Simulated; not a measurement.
# The valence band of SnS as photoemission sees it

What would valence photoemission of SnS look like, and what sets its shape?

Method: DFT, PBEsol, plane-wave PAW, default files, scalar-relativistic, in the first sound run; inputs show where later runs differ.

Experimental background.

“Linear dichroism of the optical properties of SnS and SnSe van der Waals crystals” (2024, arxiv:2409.17412) reports for SnS, orthorhombic (GeS-type, Pnma), by optical absorption (exfoliated Bridgman single crystal, 300 K): band gap (fundamental indirect gap at room temperature) 1.09 eV [room-temperature indirect absorption onset from Tauc extrapolation; 1.16 eV at 20 K].

Most raw output is cut from this account.

## (1) The starting structure

It takes space group Pnma (No. 62, orthorhombic). The conventional cell has a = 11.200 Å, b = 3.987 Å, c = 4.334 Å, α = 90.00°, β = 90.00°, γ = 90.00°. Nearest to Sn lie 3 S at 2.63 to 2.67 Å. Nearest to S lie 3 Sn at 2.63 to 2.67 Å. Farther neighbours and most contacts between anions are not listed.

Coordinates:

```cif
data_structure
_symmetry_space_group_name_H-M 'P 1'
_symmetry_Int_Tables_number 1
_cell_length_a 11.2000
_cell_length_b 3.9870
_cell_length_c 4.3340
_cell_angle_alpha 90.000
_cell_angle_beta 90.000
_cell_angle_gamma 90.000
_cell_volume 193.53
loop_
_atom_site_label
_atom_site_type_symbol
_atom_site_fract_x
_atom_site_fract_y
_atom_site_fract_z
_atom_site_occupancy
Sn1 Sn 0.88060 0.75000 0.88020 1
Sn2 Sn 0.61940 0.25000 0.38020 1
Sn3 Sn 0.38060 0.75000 0.61980 1
Sn4 Sn 0.11940 0.25000 0.11980 1
S5 S 0.14920 0.75000 0.52070 1
S6 S 0.35080 0.25000 0.02070 1
S7 S 0.64920 0.75000 0.97930 1
S8 S 0.85080 0.25000 0.47930 1
```

## (2) The base run

First the ground state, then the DOS by atom and shell, which the cross sections turn into spectra. The DOS is taken on a denser mesh than the density.

input.yaml reads:

```yaml
crystal:
  lattice:
    - [11.2, 0.0, 0.0]
    - [0.0, 3.987, 0.0]
    - [0.0, 0.0, 4.334]
  atoms:
    - { symbol: Sn, position: [0.8806, 0.75, 0.8802] }
    - { symbol: Sn, position: [0.6194, 0.25, 0.3802] }
    - { symbol: Sn, position: [0.3806, 0.75, 0.6198] }
    - { symbol: Sn, position: [0.1194, 0.25, 0.1198] }
    - { symbol: S, position: [0.1492, 0.75, 0.5207] }
    - { symbol: S, position: [0.3508, 0.25, 0.0207] }
    - { symbol: S, position: [0.6492, 0.75, 0.9793] }
    - { symbol: S, position: [0.8508, 0.25, 0.4793] }
kpoints:
  mp_grid: { grid: [2, 6, 6] }
  band_path:
    path:
      - [0.0, 0.0, 0.0]
      - [0.5, 0.0, 0.0]
      - [0.5, 0.5, 0.0]
      - [0.0, 0.5, 0.0]
      - [0.0, 0.0, 0.0]
      - [0.0, 0.0, 0.5]
      - [0.5, 0.0, 0.5]
      - [0.5, 0.5, 0.5]
      - [0.0, 0.5, 0.5]
      - [0.0, 0.0, 0.5]
    npoints: 10
scf:
  occupations: { method: fermi_dirac, width: 0.02 }
  n_extra_bands: 20
hamiltonian:
  xc: pbesol
  pseudopotentials: { kind: paw }
output:
  forces: true
  stress: true
  dos:
    projected: true
    de: 0.05
    e_range: [-30, 12]
    nscf_kmesh: { grid: [4, 10, 10] }
  fatbands: true
```

Run with:

```sh
$ dft run input.yaml --threads 2 --pin off --max-ram 4096MiB --backend cpu --events-out ev --progress --plain --runs-dir out
```

The job ended after 70 s (2 threads of Arm Neoverse V2, shared host; peak memory 0.81 GiB; 2.3 min of CPU time).

Numbers from this step:

```
free energy                                    : -27342.5329 eV
Fermi energy                                   : 8.486 eV
symmetry operations                            : 8
pressure                                       : -0.7650 GPa
gap on the k-mesh                              : 0.7888 eV
zero of energy                                 : valence-band maximum
share of occupied states in no projected shell : 0.0036 of the occupied states in the window
gap on the path                                : 0.7416 eV
least direct gap on the path                   : 0.8569 eV
valence top on path                            : 0.0715 eV
```

The electronic bands at the labelled points (eV, zero at the valence-band maximum; v1 is the highest filled band, c1 the lowest empty one):

```tsv
point	v4	v3	v2	v1	c1	c2	c3	c4
Γ	-1.83	-1.14	-0.73	-0.47	0.93	2.90	2.94	3.04
halfway	-1.89	-1.68	-0.66	-0.48	1.64	2.71	2.78	3.16
X	-2.05	-2.05	-0.55	-0.55	2.64	2.64	2.71	2.71
halfway	-1.60	-1.60	-0.47	-0.47	1.81	1.81	2.76	2.76
S	-1.04	-1.04	-1.04	-1.04	1.65	1.65	1.65	1.65
halfway	-1.04	-1.04	-0.93	-0.93	1.39	1.39	1.75	1.75
Y	-0.97	-0.97	-0.87	-0.87	1.26	1.26	1.69	1.69
halfway	-1.67	-0.76	-0.73	-0.18	1.17	1.42	2.55	2.67
Γ	-1.83	-1.14	-0.73	-0.47	0.93	2.90	2.94	3.04
halfway	-1.29	-1.09	-0.51	-0.21	1.40	1.49	2.48	2.62
Z	-0.93	-0.93	-0.05	-0.05	1.50	1.50	2.00	2.00
halfway	-0.80	-0.80	-0.02	-0.02	1.45	1.45	2.00	2.00
U	-0.71	-0.71	0.00	0.00	1.46	1.46	1.94	1.94
halfway	-1.67	-1.67	-1.21	-1.21	2.52	2.52	3.19	3.19
R	-1.59	-1.59	-1.59	-1.59	2.64	2.64	2.64	2.64
halfway	-2.05	-2.05	-1.40	-1.40	2.68	2.68	2.88	2.88
T	-2.35	-2.35	-1.41	-1.41	2.82	2.82	3.02	3.02
halfway	-1.51	-1.51	-0.86	-0.86	1.65	1.65	3.18	3.18
Z	-0.93	-0.93	-0.05	-0.05	1.50	1.50	2.00	2.00
```

Of the projections kept (Sn s, Sn p, S s, S p, not projected), the largest for each band there; the rest of the weight can lie on other orbitals:

```tsv
point	v4	v3	v2	v1	c1	c2	c3	c4
Γ	S p 0.87	S p 0.59	S p 0.75	S p 0.68	Sn p 0.73	not projected 0.48	not projected 0.42	Sn p 0.64
X	S p 0.84	S p 0.84	S p 0.73	S p 0.73	not projected 0.40	not projected 0.40	Sn p 0.62	Sn p 0.62
S	S p 0.40	S p 0.40	S p 0.40	S p 0.40	Sn p 0.48	Sn p 0.48	Sn p 0.48	Sn p 0.48
Y	S p 0.39	S p 0.39	S p 0.47	S p 0.47	Sn p 0.60	Sn p 0.60	Sn p 0.34	Sn p 0.34
Γ	S p 0.87	S p 0.59	S p 0.75	S p 0.68	Sn p 0.73	not projected 0.48	not projected 0.42	Sn p 0.64
Z	S p 0.44	S p 0.44	S p 0.42	S p 0.42	Sn p 0.66	Sn p 0.66	Sn p 0.47	Sn p 0.47
```

The DOS has structure finer than the step of the table below, so its rows give means over 1 eV, whole bins alone (the curve runs from -22.6 to 7.79 eV). Peaks (eV: height): total -21.1: 282; S 3p -2.6: 5.20, -2.1: 7.06, -1.2: 3.47, -0.5: 3.87; Sn 5p -3.5: 1.72, 2.0: 3.80, 3.2: 5.17, 4.5: 3.80; Sn 5s -13.4: 0.438, -7.0: 2.69, -6.6: 3.02, -0.5: 1.73; S 3s -12.2: 11.2.

DOS against E, zero at the valence-band maximum; means over each step; values in states/eV/cell:

```tsv
E (eV)	total	S 3p	Sn 5p	Sn 5s	S 3s	Sn 4d
-22	0	0	0	0	0	0
-21	40.0	0.0520	0.0117	0.00161	0.0362	39.9
-20	0	0	0	0	0	0
-19	0	0	0	0	0	0
-18	0	0	0	0	0	0
-17	0	0	0	0	0	0
-16	0	0	0	0	0	0
-15	0	0	0	0	0	0
-14	0.313	0.00362	0.0359	0.0703	0.203	0
-13	3.31	0.0463	0.597	0.344	2.30	0.00981
-12	4.38	0.0221	0.572	0.137	3.61	0.0292
-11	0	0	0	0	0	0
-10	0	0	0	0	0	0
-9	0	0	0	0	0	0
-8	1.45	0.436	0.0837	0.871	0.0513	0.00141
-7	4.43	1.38	0.268	2.52	0.236	0.00386
-6	1.74	0.555	0.111	0.849	0.223	0.00193
-5	1.62	0.794	0.488	0.231	0.0934	0.00199
-4	4.67	2.89	1.50	0.172	0.0734	0.00865
-3	6.04	4.25	1.44	0.196	0.0870	0.0138
-2	5.67	4.26	0.921	0.353	0.0522	0.0131
-1	5.36	3.04	1.06	1.09	0.0801	0.00592
0	1.03	0.566	0.125	0.307	0.00974	9.0e-4
1	0.795	0.119	0.487	0.0698	0.0839	5.6e-4
2	4.69	0.822	2.95	0.289	0.357	0.00305
3	6.16	1.30	3.82	0.203	0.188	0.00317
4	5.39	1.11	3.29	0.0975	0.0907	0.00219
5	4.98	1.01	2.74	0.0713	0.0856	0.00143
6	3.62	0.589	1.37	0.0340	0.0387	6.4e-4
7	3.90	0.174	0.522	0.0102	0.0175	0
```

Simulated valence spectra by photon energy, shown to 13 eV, since a deeper line would dwarf them at some energies; the 100 % can be that line's tail at the edge; this run's widths, added to any smearing of the DOS itself: Gaussian 0.6 eV, Lorentzian 0.1 eV plus 0.08 an eV of depth. The intensity by binding energy, zero at the valence-band maximum; values in % of the maximum within 13 eV:

```tsv
binding energy (eV)	21.2 eV	150 eV	1486.7 eV	5950 eV
-1.0	1.79	2.21	4.11	2.89
-0.5	3.20	3.74	5.44	4.46
0.0	14.2	15.8	15.6	18.0
0.5	51.6	55.6	47.4	58.4
1.0	67.3	69.4	57.1	66.3
1.5	67.1	68.0	50.5	51.6
2.0	92.7	93.5	57.0	45.2
2.5	97.7	96.6	58.9	44.6
3.0	88.7	85.4	55.8	44.3
3.5	79.5	74.8	52.5	43.7
4.0	64.2	59.5	45.7	40.5
4.5	46.0	43.2	37.4	35.7
5.0	24.4	25.7	27.8	30.2
5.5	14.1	19.5	27.1	34.5
6.0	15.5	24.7	36.2	51.3
6.5	21.6	34.9	51.3	78.3
7.0	22.7	37.1	56.2	88.7
7.5	18.1	30.2	48.0	74.9
8.0	10.0	17.4	30.7	43.4
8.5	4.29	8.57	18.7	21.0
9.0	2.21	5.78	15.5	13.9
9.5	1.42	5.28	15.6	12.4
10.0	1.03	5.84	17.4	13.4
10.5	0.793	7.58	21.2	16.6
11.0	0.637	11.8	29.1	24.4
11.5	-	22.6	47.9	44.0
12.0	-	43.0	82.6	81.1
12.5	-	52.2	99.6	99.6
```

Maxima picked by a test of local sharpness, so broad peaks and shoulders can be missing; peaks within 0.45 eV of a curve's cut are left out. Valence peaks, by row:

```tsv
photon energy (eV)	binding energy (eV)	height (% of the maximum within 13 eV)	main shell	its share (%)
21.2	6.79	23.2	S 3p	87.8
21.2	2.29	100	S 3p	87.5
21.2	1.09	67.55	S 3p	82.41
150	21.09	136.9	Sn 4d	99.28
150	12.44	52.61	S 3s	90.95
150	6.84	37.71	S 3p	57.84
150	2.24	100	S 3p	93.76
150	0.9896	69.45	S 3p	85.74
1487	21.09	1439	Sn 4d	99.92
1487	12.44	100	S 3s	72.73
1487	6.89	56.47	Sn 5s	58.01
1487	2.29	59.82	S 3p	58.12
1487	0.9396	57.37	S 3p	38.44
5950	21.09	607.1	Sn 4d	99.8
5950	12.44	100	S 3s	76.93
5950	6.94	88.96	Sn 5s	82.36
5950	0.8396	67.96	Sn 5s	62.07
```

Shapes are the site's partial DOS without matrix elements, which overweights lines from ligand s bands. The intensity by emission energy less the core level's binding energy, zero at the valence-band maximum; read off at these points; values in % of the unpolarised maximum:

```tsv
emission energy less the core level's binding energy (eV)	S K-beta	S K-beta, E along x	S K-beta, E along y	S K-beta, E along z	S L2,3
-22.0	0.420	0.427	0.426	0.408	0.710
-21.0	0.569	0.582	0.579	0.548	1.03
-20.0	0.439	0.447	0.445	0.425	0.923
-19.0	0.366	0.370	0.370	0.359	1.05
-18.0	0.371	0.373	0.374	0.367	1.40
-17.0	0.414	0.416	0.416	0.410	2.09
-16.0	0.490	0.493	0.491	0.487	3.51
-15.0	0.622	0.630	0.618	0.618	7.26
-14.0	0.905	0.929	0.883	0.902	22.8
-13.0	1.36	1.38	1.32	1.37	72.3
-12.0	1.46	1.48	1.42	1.47	80.1
-11.0	1.61	1.62	1.62	1.60	17.7
-10.0	2.34	2.34	2.38	2.31	6.44
-9.0	4.44	4.43	4.47	4.43	3.63
-8.0	12.8	12.9	13.0	12.6	4.24
-7.0	24.2	23.7	27.8	21.1	8.39
-6.0	20.6	20.8	21.1	20.0	8.24
-5.0	29.4	29.5	28.3	30.2	4.49
-4.0	62.6	61.1	62.3	64.4	3.50
-3.0	89.8	84.5	95.3	89.6	3.62
-2.4	99.7	98.5	102	99.0	3.29
-2.3	99.9	99.4	102	98.8	3.12
-2.2	99.2	99.3	101	97.6	2.93
-2.0	94.4	95.6	95.6	92.0	2.52
-1.0	67.0	74.0	54.6	72.5	3.49
0.0	23.7	25.6	18.8	26.8	0.704
1.0	6.02	6.35	5.32	6.41	0.296
```

Table of broadened DOS, unweighted empty DOS by E, zero at the valence-band maximum; read off at these points:

E (eV), broadened DOS, unweighted empty DOS (states/eV/cell) and a bar:
```
    -0.96       0.00 
    -0.66       0.00 
    -0.36       0.00 
    -0.16       0.00 
     0.04       0.00 
     0.14       0.00 
     0.44       0.01 
     0.74       0.12 #
     1.04       0.74 ###
     1.24       1.59 #######
     1.54       3.16 ##############
     1.84       4.42 ####################
     2.14       4.98 #######################
     2.44       5.10 #######################
     2.64       5.31 ########################
     2.94       6.18 ############################
     3.14       6.61 ##############################
     3.24       6.55 ##############################
     3.54       5.65 ##########################
     3.74       5.29 ########################
     4.04       5.46 #########################
     4.34       5.76 ##########################
     4.64       5.53 #########################
     4.94       4.95 ######################
     5.14       4.74 #####################
     5.44       4.30 ###################
     5.74       3.64 ################
     6.04       3.46 ################
     6.34       3.64 #################
     6.54       3.62 ################
     6.84       3.81 #################
     7.14       4.16 ###################
```

The spectra weight each projected shell by its atomic cross section (Dirac–Hartree–Slater) and angular factor, for unpolarised light with the analyser at 54.7° from the beam. Broadening, on top of any smearing of the DOS itself: a Gaussian of 0.6 eV and a Lorentzian of 0.1 eV plus 0.08 times the binding energy (full widths), Fermi edge at 77 K. Curves are cut 10 eV under the photon energy, above any shell that the free atom's threshold puts out of reach, or at the lower edge of the window: 11.2 eV at 21.2 eV, 22.6 eV at 150 eV, 22.6 eV at 1486.7 eV and 22.6 eV at 5950 eV. Dipole terms alone, which is rough above 3 keV; no background, satellites or final-state effects.

Share of each shell in the spectrum's area (%), by photon energy:

```tsv
shell	21.2 eV	150 eV	1486.7 eV	5950 eV
Sn 5s	0.3	4.3	2.7	11.9
Sn 5p	16.4	1.7	1.7	4.7
Sn 4d	0.0	41.3	88.4	72.8
S 3s	0.0	14.0	4.3	8.9
S 3p	83.4	38.8	2.9	1.7
```

Cross sections used, in Mb an electron:

```tsv
shell	21.2 eV	150 eV	1486.7 eV	5950 eV
Sn 5s	0.0091	0.020	6.1e-4	4.4e-5
Sn 5p	0.64	0.0077	3.7e-4	1.7e-5
Sn 4d	-	0.036	0.0037	5.0e-5
S 3s	-	0.067	9.8e-4	3.4e-5
S 3p	1.1	0.071	2.5e-4	2.5e-6
```

At this level the gap is 0.74 eV on the path.

## (3) With spin–orbit coupling

This step: DFT, PBEsol, plane-wave PAW, default files, with spin-orbit coupling.

Spin–orbit coupling splits and shifts levels of heavy atoms, so the bands are solved again with spinors.

Changes to input.yaml since step 2:

```diff
@@ -31,6 +31,6 @@
   occupations: { method: fermi_dirac, width: 0.02 }
-  n_extra_bands: 20
+  n_extra_bands: 40
 hamiltonian:
   xc: pbesol
-  pseudopotentials: { kind: paw }
+  pseudopotentials: { kind: paw_fr }
 output:
@@ -43,2 +43,6 @@
     nscf_kmesh: { grid: [4, 10, 10] }
+    method: { smearing: { sigma: 0.08, scheme: gaussian } }
   fatbands: true
+magnetization:
+  noncollinear: true
+  spin_orbit: true
```

Elapsed: 12 min, on 2 threads; peak memory 2.4 GiB.

The run was cut off at the time limit after its SCF cycle had converged; no result of it is taken.

## (4) With LDA

This step: DFT, LDA, plane-wave PAW, default files, scalar-relativistic.

The run is repeated with LDA on the same cell, to see how much the levels hang on the functional.

Changes to input.yaml since step 3:

```diff
@@ -31,6 +31,6 @@
   occupations: { method: fermi_dirac, width: 0.02 }
-  n_extra_bands: 40
+  n_extra_bands: 20
 hamiltonian:
-  xc: pbesol
-  pseudopotentials: { kind: paw_fr }
+  xc: lda
+  pseudopotentials: { kind: paw }
 output:
@@ -43,6 +43,2 @@
     nscf_kmesh: { grid: [4, 10, 10] }
-    method: { smearing: { sigma: 0.08, scheme: gaussian } }
   fatbands: true
-magnetization:
-  noncollinear: true
-  spin_orbit: true
```

The job ended after 65 s (2 threads; peak memory 0.79 GiB).

This step gave:

| Quantity | Value |
| --- | --- |
| free energy | -27000.0024 eV |
| Fermi energy | 8.270 eV |
| pressure | -2.325 GPa |
| gap on the k-mesh | 0.8117 eV |
| share of occupied states in no projected shell | 0.0035 of the occupied states in the window |
| gap on the path | 0.7741 eV |
| least direct gap on the path | 0.8856 eV |
| valence top on path | 0.0742 eV |

The electronic bands at the labelled points (eV, zero at the valence-band maximum; v1 is the highest filled band, c1 the lowest empty one):

```tsv
point	v4	v3	v2	v1	c1	c2	c3	c4
Γ	-1.75	-1.10	-0.67	-0.42	0.95	2.96	2.99	3.06
halfway	-1.81	-1.64	-0.61	-0.44	1.65	2.76	2.83	3.18
X	-1.97	-1.97	-0.51	-0.51	2.69	2.69	2.72	2.72
halfway	-1.54	-1.54	-0.43	-0.43	1.84	1.84	2.77	2.77
S	-1.00	-1.00	-1.00	-1.00	1.68	1.68	1.68	1.68
halfway	-1.00	-1.00	-0.90	-0.90	1.43	1.43	1.76	1.76
Y	-0.93	-0.93	-0.84	-0.84	1.30	1.30	1.68	1.68
halfway	-1.61	-0.70	-0.70	-0.18	1.21	1.43	2.56	2.72
Γ	-1.75	-1.10	-0.67	-0.42	0.95	2.96	2.99	3.06
halfway	-1.24	-1.04	-0.47	-0.20	1.41	1.51	2.49	2.64
Z	-0.88	-0.88	-0.04	-0.04	1.51	1.51	2.02	2.02
halfway	-0.74	-0.74	-0.02	-0.02	1.47	1.47	2.02	2.02
U	-0.66	-0.66	0.00	0.00	1.47	1.47	1.97	1.97
halfway	-1.63	-1.63	-1.16	-1.16	2.55	2.55	3.20	3.20
R	-1.54	-1.54	-1.54	-1.54	2.68	2.68	2.68	2.68
halfway	-2.00	-2.00	-1.35	-1.35	2.71	2.71	2.91	2.91
T	-2.31	-2.31	-1.35	-1.35	2.84	2.84	3.06	3.06
halfway	-1.47	-1.47	-0.82	-0.82	1.67	1.67	3.20	3.20
Z	-0.88	-0.88	-0.04	-0.04	1.51	1.51	2.02	2.02
```

Of the projections kept (Sn s, Sn p, S s, S p, not projected), the largest for each band there; the rest of the weight can lie on other orbitals:

```tsv
point	v4	v3	v2	v1	c1	c2	c3	c4
Γ	S p 0.87	S p 0.60	S p 0.76	S p 0.69	Sn p 0.73	not projected 0.47	Sn p 0.40	Sn p 0.64
X	S p 0.84	S p 0.84	S p 0.74	S p 0.74	Sn p 0.40	Sn p 0.40	Sn p 0.61	Sn p 0.61
S	S p 0.41	S p 0.41	S p 0.41	S p 0.41	Sn p 0.48	Sn p 0.48	Sn p 0.48	Sn p 0.48
Y	S p 0.40	S p 0.40	S p 0.48	S p 0.48	Sn p 0.60	Sn p 0.60	Sn p 0.35	Sn p 0.35
Γ	S p 0.87	S p 0.60	S p 0.76	S p 0.69	Sn p 0.73	not projected 0.47	Sn p 0.40	Sn p 0.64
Z	S p 0.43	S p 0.43	S p 0.44	S p 0.44	Sn p 0.66	Sn p 0.66	Sn p 0.47	Sn p 0.47
```

Simulated valence spectra by photon energy, shown to 13 eV, since a deeper line would dwarf them at some energies; the 100 % can be that line's tail at the edge; this run's widths, added to any smearing of the DOS itself: Gaussian 0.6 eV, Lorentzian 0.2 eV plus 0.03 an eV of depth. Table of intensity by binding energy, zero at the valence-band maximum; values in % of the maximum within 13 eV:

```tsv
binding energy (eV)	21.2 eV	150 eV	250 eV	1486.7 eV	5414.7 eV
-1	2.00	2.25	2.78	2.31	1.83
0	16.7	18.3	19.2	12.9	14.2
1	67.0	68.9	70.8	44.2	47.0
2	96.4	97.0	97.0	46.5	34.7
3	88.3	84.5	85.3	44.1	33.8
4	63.5	58.1	59.7	35.0	29.9
5	20.2	21.3	23.2	18.0	19.2
6	14.1	23.3	26.6	26.8	36.9
7	24.0	39.7	45.2	47.8	72.3
8	9.44	16.0	19.2	21.2	30.3
9	1.47	3.50	5.51	6.84	6.23
10	0.706	3.47	5.85	7.58	5.91
11	0.450	8.27	11.9	14.8	12.7
12	-	60.5	73.5	85.7	84.9
```

Spectra as before, but with a recipe of its own (widths, and in some runs the light), which changes peak heights and what is resolved: Gaussian 0.6 eV, Lorentzian 0.2 eV plus 0.03 times the binding energy, unpolarised light, analyser at 54.7°, Fermi edge at 300 K; some photon energies differ too.

Side by side:

```tsv
quantity	this run	base run	difference
gap on the path (eV)	0.7741	0.7416	0.0325
least direct gap on the path (eV)	0.8856	0.8569	0.0287
gap on the k-mesh (eV)	0.81173	0.78884	0.0229
```

The two runs differ clearly in the gap on the path: 0.774 eV against 0.742 eV.

At this level the gap is 0.77 eV on the path.

## (5) Norm-conserving files

This step: DFT, PBEsol, plane waves, norm-conserving files, scalar-relativistic.

Norm-conserving files need a higher cutoff and test the potentials from another side.

Changes to input.yaml since step 4:

```diff
@@ -33,4 +33,4 @@
 hamiltonian:
-  xc: lda
-  pseudopotentials: { kind: paw }
+  xc: pbesol
+  pseudopotentials: { kind: nc }
 output:
```

Wall time 4.4 min (2 threads); peak memory 2.2 GiB; 8.7 min of CPU time.

Numbers from this step:

```
free energy                                    : -9764.6746 eV
Fermi energy                                   : 8.659 eV
pressure                                       : -0.7530 GPa
gap on the k-mesh                              : 0.7852 eV
share of occupied states in no projected shell : 0.0033 of the occupied states in the window
gap on the path                                : 0.7388 eV
least direct gap on the path                   : 0.8501 eV
valence top on path                            : 0.0708 eV
```

The electronic bands at the labelled points (eV, zero at the valence-band maximum; v1 is the highest filled band, c1 the lowest empty one):

```tsv
point	v4	v3	v2	v1	c1	c2	c3	c4
Γ	-1.83	-1.13	-0.72	-0.46	0.93	2.90	2.94	3.04
halfway	-1.89	-1.68	-0.66	-0.48	1.63	2.71	2.78	3.16
X	-2.05	-2.05	-0.55	-0.55	2.64	2.64	2.71	2.71
halfway	-1.59	-1.59	-0.46	-0.46	1.80	1.80	2.75	2.75
S	-1.03	-1.03	-1.03	-1.03	1.65	1.65	1.65	1.65
halfway	-1.04	-1.04	-0.93	-0.93	1.39	1.39	1.75	1.75
Y	-0.97	-0.97	-0.87	-0.87	1.26	1.26	1.68	1.68
halfway	-1.67	-0.76	-0.73	-0.18	1.17	1.41	2.54	2.67
Γ	-1.83	-1.13	-0.72	-0.46	0.93	2.90	2.94	3.04
halfway	-1.29	-1.09	-0.51	-0.21	1.39	1.49	2.48	2.62
Z	-0.93	-0.93	-0.05	-0.05	1.50	1.50	2.00	2.00
halfway	-0.79	-0.79	-0.02	-0.02	1.45	1.45	2.00	2.00
U	-0.71	-0.71	0.00	0.00	1.46	1.46	1.94	1.94
halfway	-1.66	-1.66	-1.21	-1.21	2.52	2.52	3.19	3.19
R	-1.59	-1.59	-1.59	-1.59	2.64	2.64	2.64	2.64
halfway	-2.04	-2.04	-1.40	-1.40	2.68	2.68	2.87	2.87
T	-2.35	-2.35	-1.40	-1.40	2.82	2.82	3.02	3.02
halfway	-1.51	-1.51	-0.86	-0.86	1.64	1.64	3.17	3.17
Z	-0.93	-0.93	-0.05	-0.05	1.50	1.50	2.00	2.00
```

Of the projections kept (Sn s, Sn p, S s, S p, not projected), the largest for each band there; the rest of the weight can lie on other orbitals:

```tsv
point	v4	v3	v2	v1	c1	c2	c3	c4
Γ	S p 0.87	S p 0.58	S p 0.74	S p 0.68	Sn p 0.73	not projected 0.48	not projected 0.43	Sn p 0.63
X	S p 0.84	S p 0.84	S p 0.73	S p 0.73	Sn p 0.38	Sn p 0.38	Sn p 0.62	Sn p 0.62
S	S p 0.39	S p 0.39	S p 0.39	S p 0.39	Sn p 0.48	Sn p 0.48	Sn p 0.48	Sn p 0.48
Y	S p 0.38	S p 0.38	S p 0.47	S p 0.47	Sn p 0.59	Sn p 0.59	Sn p 0.34	Sn p 0.34
Γ	S p 0.87	S p 0.58	S p 0.74	S p 0.68	Sn p 0.73	not projected 0.48	not projected 0.43	Sn p 0.63
Z	S p 0.43	S p 0.43	Sn s 0.41	Sn s 0.41	Sn p 0.66	Sn p 0.66	Sn p 0.47	Sn p 0.47
```

The two runs compared:

```tsv
quantity	this run	base run	difference
gap on the path (eV)	0.7388	0.7416	-0.00280
least direct gap on the path (eV)	0.8501	0.8569	-0.00680
gap on the k-mesh (eV)	0.78521	0.78884	-0.00363
```

The gap on the path, least direct gap on the path and gap on the k-mesh move by 0.01 eV at most against the base run, so this change doesn't matter for them.

On this path the gap is indirect, 0.74 eV, with the valence top between Γ and Z and the conduction bottom between Y and Γ. The least direct gap is 0.85 eV.

(Continued in part 2 of 2.)

[Logs are printed without paths, hosts, clocks, repeated set-up lines and the standing remarks that a program may print on its own settings, such as how far it seeks lower states.]

[Hosts, paths, dates, database ids (printed as entryN), source tags and the programs' standing remarks are cut or masked in the printed files.]

[Maps of the electrostatic potential energy from the program leave out the sawtooth potential of an applied field or a dipole correction, so their vacuum need not be flat; work functions include it.]

[Peak lists hold at most the 14 tallest peaks of each spectrum; further lines can be left out.]
